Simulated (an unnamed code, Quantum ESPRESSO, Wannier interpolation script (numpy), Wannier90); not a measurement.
**AgAu: spin Hall conductivity from Wannier functions**

Wanted: a Wannier model of AgAu with spin–orbit coupling and its spin Hall conductivity.

Method: PBE, plane waves, spinors with spin–orbit coupling; Wannier interpolation on the unnamed code's states.

Most raw output is cut from this account.

**1. The structure**

Symmetry: P-6m2, No. 187, hexagonal system. The conventional cell has a = 2.935 Å, b = 2.935 Å, c = 4.697 Å, α = 90.00°, β = 90.00°, γ = 120.00°. Nearest to Ag lie 6 Au at 2.90 Å and 6 Ag at 2.94 Å. Au has 6 Ag at 2.90 Å and 6 Au at 2.94 Å nearest. Farther neighbours are not listed.

The cell is taken from the Materials Project. The cell comes from a database of computed structures and need not be a phase that has been made.

**2. SCF on spinors**

A spin Hall current needs spin–orbit coupling here, so the states are spinors from the start. The run fixes the density and the energy scale for the windows of the Wannier step. A path through the zone is solved too, as a test for the model.

input.yaml reads:

```yaml
crystal:
  lattice:
    - [2.9351665953, 0.0, 0.0]
    - [-1.4675832977, 2.5419288359, 0.0]
    - [0.0, 0.0, 4.69690505]
  atoms:
    - { symbol: Ag, position: [0.0, 0.0, 0.5] }
    - { symbol: Au, position: [0.66666667, 0.33333333, 0.0] }
kpoints:
  mp_grid: { grid: [8, 8, 5] }
  band_path:
    path:
      - [0.0, 0.0, 0.0]
      - [0.5, 0.0, 0.0]
      - [0.3333333333, 0.3333333333, 0.0]
      - [0.0, 0.0, 0.0]
      - [0.0, 0.0, 0.5]
      - [0.5, 0.0, 0.5]
    npoints: 15
scf:
  occupations: { method: fermi_dirac, width: 0.05 }
  n_extra_bands: 16
  max_iter: 120
hamiltonian:
  xc: pbe
magnetization:
  noncollinear: true
  spin_orbit: true
output:
  write_bands: true
  eigenvalues: true
checkpoint:
  write: ck
```

Launch:

```
$ dft run input.yaml --threads 2 --pin off --max-ram 6144MiB --backend cpu --events-out ev --progress --plain --runs-dir out
```

Run time: 13 s. Hardware: 2 threads of Arm Neoverse V2, shared host; peak memory 0.48 GiB.

Numbers from this step:

```
Fermi energy : 18.26 eV
```

The run, held to time reversal, converged; its Fermi energy lies at 18.26 eV on this program's zero.

**3. Overlaps and projections**

Hall sums need up to millions of k-points, far too many to solve directly. Wannier functions carry the Hamiltonian from a coarse mesh to any point. States in the frozen window are kept exactly on the mesh, and the wide outer window gives the s and p orbitals states to project on.

Trial orbitals: Ag 5s, Ag 5p, Ag 4d, Au 6s, Au 6p and Au 5d (36 spinor functions). The windows are counted from the Fermi energy of the run before: outer to 36.9 eV above it, frozen to 3.0 eV.

input.yaml, the sections that differ from step 2:

```yaml
kpoints:
  mp_grid: { grid: [8, 8, 5] }
checkpoint:
  read: ck
output:
  wannier:
    kmesh: [5, 5, 3]
    projections:
      - { species: Ag, l: s, shell: 5 }
      - { species: Ag, l: p, shell: 5 }
      - { species: Ag, l: d, shell: 4 }
      - { species: Au, l: s, shell: 6 }
      - { species: Au, l: p, shell: 6 }
      - { species: Au, l: d, shell: 5 }
    seedname: w
    disentanglement: { window: [9.44, 55.14], frozen_window: [9.44, 21.26] }
# crystal, scf, hamiltonian, magnetization: as in step 2
```

Wall time 27 s (2 threads); peak memory 0.74 GiB; 52 s of CPU time.

The run wrote the overlaps, projections and energies for the next step.

**4. Interpolation on dense meshes**

The spin Berry curvature peaks sharply where spin–orbit coupling splits states near the Fermi energy, so the sum is repeated on finer meshes, and a temperature smooths the occupation step.

A script picks the subspace from the projections, lowers the spread by a short descent, and takes spin and orbital operators from the orthonormalised projections. Pairs of states closer than 0.02 eV are damped in the spin and orbital sums (the key broadening serves the optics alone). Meshes are rounded to multiples of the Wannier mesh, and the results are averaged over the point group, which imposes its zeros and equalities. The tops of the windows are set anew from the energies on the Wannier mesh. 

berry.in reads:

```
seed = w
model = projections
fermi_energy = 18.25936
temperature = 300
threads = 2
electrons = 22
meshes = 25 25 15  55 55 33  80 80 48
reduce_mesh = true
outer_window = 9.44 54.37
frozen_window = 9.44 21.26
subspace_iterations = 15
spread_steps = 150
start = atomic
broadening = 0.05
plane = -0.5 -0.5 -0.0  1 0 0  0 1 0
plane_points = 61
node_window = 0.2
node_mesh = 14
bands_file = bands.tsv
path = 0 0 0  0.5 -0 0  0.33333333 0.33333333 0  0 0 0  0 0 0.5  0.5 -0 0.5
check_window = 1.5
```

Launch:

```
$ python berry.py berry.in
```

Run time: 79 s. Hardware: 2 threads; peak memory 0.41 GiB.

The model misses the run's bands near the Fermi energy by more than 50 meV r.m.s. or 400 meV, so its sums are not taken as properties.

This step gave:

```yaml
least_singular_value_of_the_projections: 0.09060
miss_along_the_path_near_the_fermi_energy_r_m_s: 0.05609 eV
miss_along_the_path_near_the_fermi_energy_largest: 0.1638 eV
```

**5. Results**

```yaml
hall_conductivities: none obtained
```

In words: No Hall value is taken from this chain: the model missed its limits, as told above.

[Logs and program files are shortened in this print: banners, set-up blocks, solver, clock and traceback lines can be left out without a mark of their own.]

[Logs are printed without paths, hosts, clocks, repeated set-up lines and the standing remarks that a program may print on its own settings, such as how far it seeks lower states.]

[Hosts, paths, dates, database ids (printed as entryN), source tags and the programs' standing remarks are cut or masked in the printed files.]

[Where a cell is said to come from a database of computed structures, the database is the Materials Project.]

[Lattice constants of own cells that a recipe calls measured were typed without a cited source.]

[This study's Quantum ESPRESSO runs used version 7.5.]
